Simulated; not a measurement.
**Quasiparticle gap of ReS2 (layers cut from the bulk crystal)**

How far does one-shot GW move the PBE gap of ReS2 (layers cut from the bulk crystal)?

Calculated with an electronic-structure code; PBE, then G0W0 on it, plane waves, PAW.

## (1) Starting point

The cell holds 12 atoms: 8 S and 4 Re. Cell: a = 6.400 Å, b = 6.503 Å, c = 34.100 Å, α = 90.0°, β = 90.0°, γ = 61.1°. It derives from ReS2. Vacuum lies along c.

The start is a generated structure, not a measured one. At the settings of the band run the largest force is still 0.10 eV/Å. Spin-orbit coupling is left out unless a step names it. The Coulomb interaction is cut off across the vacuum.

## (2) Relaxing the structure

Gaps follow bond lengths, so the structure is brought to rest first.

This step: DFT, PBE-D3(BJ), plane waves, PAW; PAW set soft_1.

File input.yaml:

```yaml
crystal:
  lattice:
    - [6.3995039791, 0.0, 0.0]
    - [3.1426413637, 5.6935693714, 0.0]
    - [0.0, 0.0, 34.1]
  atoms:
    - { symbol: S, position: [0.35931633, 0.76816732, 0.4490593492] }
    - { symbol: S, position: [0.89505584, 0.72495398, 0.4543260801] }
    - { symbol: S, position: [0.85991966, 0.26154692, 0.4604174825] }
    - { symbol: S, position: [0.39554945, 0.23299372, 0.4652714898] }
    - { symbol: Re, position: [0.65093514, 0.64065403, 0.4986086631] }
    - { symbol: Re, position: [0.22406611, 0.61540875, 0.4996452427] }
    - { symbol: Re, position: [0.20106114, 0.04185753, 0.5003760198] }
    - { symbol: Re, position: [0.77419784, 0.01661103, 0.501411176] }
    - { symbol: S, position: [0.02956538, 0.42429317, 0.5347455025] }
    - { symbol: S, position: [0.56517072, 0.39578254, 0.5395912051] }
    - { symbol: S, position: [0.530105, 0.93237011, 0.54566964] }
    - { symbol: S, position: [0.06583718, 0.8891509, 0.5509406508] }
  periodic: [true, true, false]
kpoints:
  mp_grid: { grid: [3, 3, 1] }
hamiltonian:
  xc: pbe
  dispersion: d3bj
  pseudopotentials: { kind: paw, paw: { folder: soft_1 } }
scf:
  occupations: { method: fermi_dirac, width: 0.02 }
relax:
  f_tol: 0.01
  max_steps: 100
  cell: {}
output:
  write_density: true
  write_potential: true
  elf: true
  volumetric_format: npy
```

Run with:

```console
dft run input.yaml --threads 3 --pin off --max-ram 92160MiB --backend cuda --events-out ev --progress --plain --runs-dir out --devices 1 --max-vram 13GiB
```

Numbers of over 12 decimals in the logs are rounded to 6 here.

Log:

```text
GPUs: using 1 of 1 available (devices: 1).
Engine: dft, x86_64-unknown-linux-gnu
Pseudopotentials: kind: paw
Pseudopotential: S, paw, valence charge 6, recommended cutoff 420 eV (normal), soft_1/S.paw
Pseudopotential: Re, paw, valence charge 15, recommended cutoff 420 eV (normal), soft_1/Re.paw
Functional definition: PBE
  parameter kappa = 0.804
  parameter beta = 0.066725
  exchange = pbe_x(kappa = kappa, mu = beta*pi^2/3)
  correlation = pbe_c(beta = beta)
device memory: the entry about to start is reckoned to put 6.2 GiB on a device that reports 41.0 GiB free (of which the cap on the GPU budget leaves the run 13.0 GiB)
GPU FFT provider: cuFFT
GPU libraries: cuBLAS 13.8.2, cuFFT 12.4.0, cuSOLVER 12.3.4
Crystal: 12 atoms, lattice volume = 1242.468 Å³
Basis set: ecut = 420 eV, 24213 PW (Γ), exchange–correlation on 90×90×480 points (8 copies of the dense FFT grid, shifted against one another)
Bands: 66, of which v1, the nominal top of the filled ones, is band 54 counted from 1 (53 counted from 0)
Symmetry: 1 space group operations
Space group: P1 (ITA 1), of the structure as read, at distance tolerance 1.1e-4 Å
k-points: 5 of 9 (time reversal used)
Non-local potential: S, projectors of the file, l = 0: 2, l = 1: 2, l = 2: 1
Non-local potential: Re, projectors of the file, l = 0: 3, l = 1: 2, l = 2: 2, l = 3: 1
PAW form: soft (Blöchl's): semilocal exchange-correlation on the pseudo side does not see the compensation charge
PAW one-centre angular grid: S, 110 points (default); XC on 64 Gauss nodes
PAW one-centre angular grid: Re, 590 points (default); XC on 64 Gauss nodes
Initial density: superposition of atomic densities (neutral atoms: chi_scale 0, normalization atom)
Initial wavefunctions: pseudopotential atomic-orbital guess
GPU buffer pool allocated for 486000 grid points (all kernels)
GPU transforms: local potential and band sums: pruned to the plane-wave sphere, on 45×45×225
Functional: x = pbe(κ = 0.804, μ = 0.219515), c = pbe(β = 0.066725)
SCF iter   1: F=—  HF=-50705.425294 eV  |F-HF|=—  |Δ(HF+E_count)|=         —  Δρ=1.97e-2  dr2=4.72e0  ethr=3.10e-3  ⟨swp⟩=14.4  Hψ=2459  notcnv=0
preconditioner: auto → Resta (q_TF=auto, 1.816 Å⁻¹)  ε∞=2.2  [insulator: Δε(μ)=1.493 eV  Ē_g=8.281 eV  σ=0.020 eV  W_gap=1.00  n_scr=108 (ndim 8)  ℏωp=9.2 eV  f_vac=0.793  D(μ)=0.00/eV (n_scr^D=0)  ε∞_Penn≈2.2  vacuum switching on, ρ_ref=5.0e-3 e/Å³]
SCF iter   2: F=—  HF=-50704.262978 eV  |F-HF|=—  |Δ(HF+E_count)|=    1.16e0  Δρ=8.81e-3  dr2=1.21e0  ethr=3.10e-3  ⟨swp⟩=3.8  Hψ=782  notcnv=0  defer=19
SCF iter   3: F=—  HF=-50704.220230 eV  |F-HF|=—  |Δ(HF+E_count)|=   4.27e-2  Δρ=6.89e-3  dr2=1.03e0  ethr=1.12e-3  ⟨swp⟩=4.0  Hψ=692  notcnv=0  defer=19
SCF iter   4: F=—  HF=-50704.082749 eV  |F-HF|=—  |Δ(HF+E_count)|=   1.37e-1  Δρ=2.34e-3  dr2=9.16e-2  ethr=9.50e-4  ⟨swp⟩=3.6  Hψ=639  notcnv=0  defer=19
SCF iter   5: F=—  HF=-50704.091098 eV  |F-HF|=—  |Δ(HF+E_count)|=   8.35e-3  Δρ=2.19e-3  dr2=1.52e-1  ethr=8.48e-5  ⟨swp⟩=5.2  Hψ=896  notcnv=0  defer=19
SCF iter   6: F=—  HF=-50704.074692 eV  |F-HF|=—  |Δ(HF+E_count)|=   1.64e-2  Δρ=2.61e-4  dr2=7.64e-4  ethr=8.48e-5  ⟨swp⟩=3.0  Hψ=536  notcnv=0  defer=19
SCF iter   7: F=—  HF=-50704.074729 eV  |F-HF|=—  |Δ(HF+E_count)|=   3.75e-5  Δρ=1.10e-4  dr2=1.20e-4  ethr=7.07e-7  ⟨swp⟩=4.2  Hψ=900  notcnv=0  defer=19
SCF iter   8: F=—  HF=-50704.074931 eV  |F-HF|=—  |Δ(HF+E_count)|=   2.02e-4  Δρ=3.25e-5  dr2=1.61e-5  ethr=1.11e-7  ⟨swp⟩=3.2  Hψ=695  notcnv=0  defer=19
SCF iter   9: F=—  HF=-50704.075020 eV  |F-HF|=—  |Δ(HF+E_count)|=   8.92e-5  Δρ=9.69e-6  dr2=1.24e-6  ethr=1.49e-8  ⟨swp⟩=3.4  Hψ=711  notcnv=0  defer=19
SCF iter  10: F=—  HF=-50704.075021 eV  |F-HF|=—  |Δ(HF+E_count)|=   9.88e-7  Δρ=1.09e-5  dr2=3.98e-6  ethr=1.15e-9  ⟨swp⟩=3.4  Hψ=785  notcnv=0  defer=19
SCF iter  11: F=—  HF=-50704.075020 eV  |F-HF|=—  |Δ(HF+E_count)|=   3.57e-7  Δρ=4.14e-6  dr2=5.34e-7  ethr=1.15e-9  ⟨swp⟩=2.0  Hψ=460  notcnv=0  defer=19
SCF iter  12: F=-50704.075020 eV  HF=-50704.075020 eV  |F-HF|=2.32e-8  |Δ(HF+E_count)|=   4.25e-8  Δρ=1.05e-6  dr2=3.16e-8  ethr=9.26e-11  ⟨swp⟩=15.8  Hψ=4089  notcnv=0
SCF 1 converged in 12 iterations: F = -50704.075020 eV  dr2 = 3.16e-8
  greatest PAW one-centre occupation: 1.000 electrons in one spin orbital (limit 2), on the Re atom at site 6 (counted from 0), in its partial waves of l = 0
relax step   1: F+E_penalty+E_count = -50704.07502040 eV  Δ(F+E_penalty+E_count) = +0.000e0 eV  max|allowed force component| = 1.892e-1 eV/Å  Δτ_max = 0.0000 Å  P = -0.853 N/m  Ω = 1242.468 Å³  fix = [c, alpha, beta]  reactions: c +0.000 N/m; alpha +0.000, beta +0.000 N/m/rad  (12 SCF iters, dr2 threshold 1.00e-7 eV, accepted)
[...]
relax step   2: F+E_penalty+E_count = -50704.08598117 eV  Δ(F+E_penalty+E_count) = -1.096e-2 eV  max|allowed force component| = 1.599e-1 eV/Å  Δτ_max = 0.0310 Å  P = +0.510 N/m  Ω = 1216.900 Å³  energy of the carried Pulay correction = +1.266e-3 eV  fix = [c, alpha, beta]  reactions: c -0.000 N/m; alpha -0.000, beta +0.000 N/m/rad  (8 SCF iters, dr2 threshold 1.20e-6 eV, accepted)
[...]
relax step   3: F+E_penalty+E_count = -50704.09807624 eV  Δ(F+E_penalty+E_count) = -1.210e-2 eV  max|allowed force component| = 1.891e-2 eV/Å  Δτ_max = 0.0229 Å  P = +0.041 N/m  Ω = 1226.435 Å³  energy of the carried Pulay correction = +7.906e-4 eV  fix = [c, alpha, beta]  reactions: c +0.000 N/m; alpha -0.000, beta +0.000 N/m/rad  (7 SCF iters, dr2 threshold 1.20e-6 eV, accepted)
[...]
relax step   4: F+E_penalty+E_count = -50704.09818486 eV  Δ(F+E_penalty+E_count) = -1.086e-4 eV  max|allowed force component| = 7.689e-3 eV/Å  Δτ_max = 0.0016 Å  P = -0.011 N/m  Ω = 1226.864 Å³  energy of the carried Pulay correction = +7.693e-4 eV  fix = [c, alpha, beta]  reactions: c -0.000 N/m; alpha +0.000, beta -0.000 N/m/rad  (6 SCF iters, dr2 threshold 2.24e-8 eV, accepted)
[...]
relax step   5: F+E_penalty+E_count = -50704.09747552 eV  Δ(F+E_penalty+E_count) = +7.093e-4 eV  max|allowed force component| = 7.697e-3 eV/Å  Δτ_max = 0.0000 Å  P = -0.012 N/m  Ω = 1226.864 Å³  fix = [c, alpha, beta]  reactions: c -0.000 N/m; alpha +0.000, beta -0.000 N/m/rad  stress off target by 1.79e-2 N/m on what of the cell is left free  SCF on the basis re-selected at this cell (its energy is not comparable with the rows above)  (9 SCF iters)
basis re-selected at this cell: Δ(F+E_penalty+E_count) = +7.093e-4 eV, ΔP = -0.001 N/m vs the last step (what re-selecting the basis moved, of the pressure what is left beyond the Pulay correction that the steps carried, after the strain that the cell walked since its last selection, with what the two solves' SCF thresholds leave and, on support functions, any second-order correction that the steps lacked; it is no m [...]
SCF converged after 9 iterations
Free energy (F): -50704.097476 eV
Harris-Foulkes:  -50704.097476 eV  (|F-HF|=1.89e-10)
Internal energy: -50704.097476 eV  (E = F + TS)
E sigma→0 (E₀):  -50704.097476 eV
Fermi energy:    -5.059392 eV
--- Per-component energies (eV) ---
  E_band       = -2670.120599
  E_kinetic    = 2939.515620
  E_local      = -218404.413283  (includes V_loc(G=0)·N_el)
  E_nonlocal   = 597.203645
  E_hartree    = 107350.288933
  E_xc         = -2136.671410
  E_vxc        = -1821.200706  (∫ρ·V_xc dr)
  E_paw        = -39686.109992  (= ΣΔE_a)
  E_vpaw       = -681.803548  (= ΣTr[D̂ρ^β])
  E_aug_tail   = 0.000216  (compensation charges beyond the density's cutoff)
  E_ewald      = 98639.558619
  E_disp       = -3.469824  (pairwise vdW)
  E_smearing   = -0.000000  (= −TS)
  E_closure    = -0.000000  (closes the sum)
  Σ components = -50704.097476   (vs F -50704.097476, Δ=0.00e0)
--- Forces (eV/Å), atoms counted from 1 ---
  atom   1  S     -0.00306207     0.00749717     0.00280636
  atom   2  S      0.00185161     0.00160144    -0.00058632
  atom   3  S     -0.00070726     0.00301193     0.00055786
  atom   4  S     -0.00071051     0.00034428     0.00212443
  atom   5  Re    -0.00000026    -0.00714551    -0.00769750
  atom   6  Re     0.00506362     0.00157127     0.00063740
  atom   7  Re    -0.00491507    -0.00127209    -0.00056908
  atom   8  Re     0.00021247     0.00735955     0.00765673
  atom   9  S      0.00061370    -0.00044141    -0.00213126
  atom  10  S      0.00070992    -0.00306128    -0.00060021
  atom  11  S     -0.00201506    -0.00178355     0.00058956
  atom  12  S      0.00295933    -0.00768184    -0.00278804
  max |Σ_I F_I| component: 4.24e-7 eV/Å
--- 2D stress c σ (N/m, compression-positive) ---
       -0.009729      -0.005501      -0.000000
       -0.005501      -0.014261      -0.000000
       -0.000000      -0.000000      -0.000000
  P = ½ c Tr σ = -0.0120 N/m
--- Band table (eV; the first three rows and the last of 5) ---
  k-point 0: bands = [... 50 lower, -6.2316, -6.2063, -6.0564, -5.7953, -4.3255, -3.7287, -3.6281, -3.4996, ... 8 higher]
  k-point 1: bands = [... 50 lower, -6.5602, -6.3436, -5.9788, -5.8575, -4.0894, -3.7247, -3.6324, -3.5539, ... 8 higher]
  k-point 2: bands = [... 50 lower, -6.4503, -6.3951, -6.3247, -5.8931, -4.0515, -3.7193, -3.6158, -3.5357, ... 8 higher]
  k-point 4: bands = [... 50 lower, -6.5767, -6.4012, -6.2457, -6.1251, -4.0628, -3.9644, -3.6946, -3.4951, ... 8 higher]
--- Relaxed structure (4 steps of the walk, 4 accepted, 1 SCFs on fresh bases) ---
  F+E_penalty+E_count = -50704.09747552 eV   max|allowed force component| = 7.697e-3 eV/Å   (the final SCF, on the basis selected at the relaxed cell)
  cell:  # Å, volume = 1226.8641 Å³
    - [6.357665, -0.00337676, 0]
    - [3.119091, 5.657405, 0]
    - [0, 0, 34.1]
  atoms:
    - { symbol: S, position: [0.358268, 0.769264, 0.448611] }
    - { symbol: S, position: [0.895791, 0.724598, 0.453814] }
    - { symbol: S, position: [0.858622, 0.263153, 0.460132] }
    - { symbol: S, position: [0.395811, 0.232964, 0.465021] }
    - { symbol: Re, position: [0.651840, 0.640534, 0.498437] }
    - { symbol: Re, position: [0.224020, 0.614532, 0.499612] }
    - { symbol: Re, position: [0.201110, 0.042764, 0.500398] }
    - { symbol: Re, position: [0.773290, 0.016763, 0.501573] }
    - { symbol: S, position: [0.029319, 0.424335, 0.534989] }
    - { symbol: S, position: [0.566507, 0.394145, 0.539878] }
    - { symbol: S, position: [0.529339, 0.932703, 0.546196] }
    - { symbol: S, position: [0.066862, 0.888036, 0.551400] }
```

Wall time 19 s (1 × NVIDIA H100 80GB HBM3 (shared by 6 runs) with 3 threads of AMD EPYC 7R13 (Zen 3), shared host); peak memory 1.2 GiB; 21 s of CPU time.

Relaxation path:

| step | energy less that of the first step (eV) | largest force component (eV/Å) | volume (Å³) |
| --- | --- | --- | --- |
| 1 | 0.0000 | 0.1892 | 1242.47 |
| 2 | -0.0110 | 0.1599 | 1216.90 |
| 3 | -0.0231 | 0.0189 | 1226.44 |
| 4 | -0.0232 | 0.0077 | 1226.86 |
| 5* | -0.0225 | 0.0077 | 1226.86 |

Relaxation steps marked * repeat the geometry before them on a plane-wave basis chosen anew for their cell, so energy and pressure can jump there.

| cell as run | before | after | change |
| --- | --- | --- | --- |
| a (Å) | 6.400 | 6.358 | -0.7 % |
| b (Å) | 6.503 | 6.460 | -0.7 % |
| γ (°) | 61.10 | 61.16 | +0.1 % |

The atoms that moved most (Å, along periodic axes as changes of fractional coordinates times the final cell, across vacuum about the mean position):

| atom | dx | dy | dz | length |
| --- | --- | --- | --- | --- |
| S11 | -0.004 | 0.002 | 0.018 | 0.018 |
| S2 | 0.004 | -0.002 | -0.017 | 0.018 |
| S12 | 0.003 | -0.006 | 0.016 | 0.017 |
| S1 | -0.003 | 0.006 | -0.015 | 0.017 |
| S10 | 0.003 | -0.009 | 0.010 | 0.014 |
| S3 | -0.003 | 0.009 | -0.010 | 0.014 |
| S4 | 0.002 | 0.000 | -0.009 | 0.009 |
| S9 | -0.001 | 0.000 | 0.008 | 0.008 |

(Continued in part 2 of 3.)

[Paths, hosts, dates, memory and timing lines, banners, echoed tables and standing remarks are left out of the program output.]

[Logs are printed without paths, hosts, clocks, repeated set-up lines and the standing remarks that a program may print on its own settings, such as how far it seeks lower states.]

[Runs of the session that timed out or met a known fault of the program may be left out.]

[Cells called generated may have been cut or substituted from an entry of the Crystallography Open Database or the Materials Project.]

[Hosts, paths, dates, database ids (printed as entryN), source tags and the programs' standing remarks are cut or masked in the printed files.]
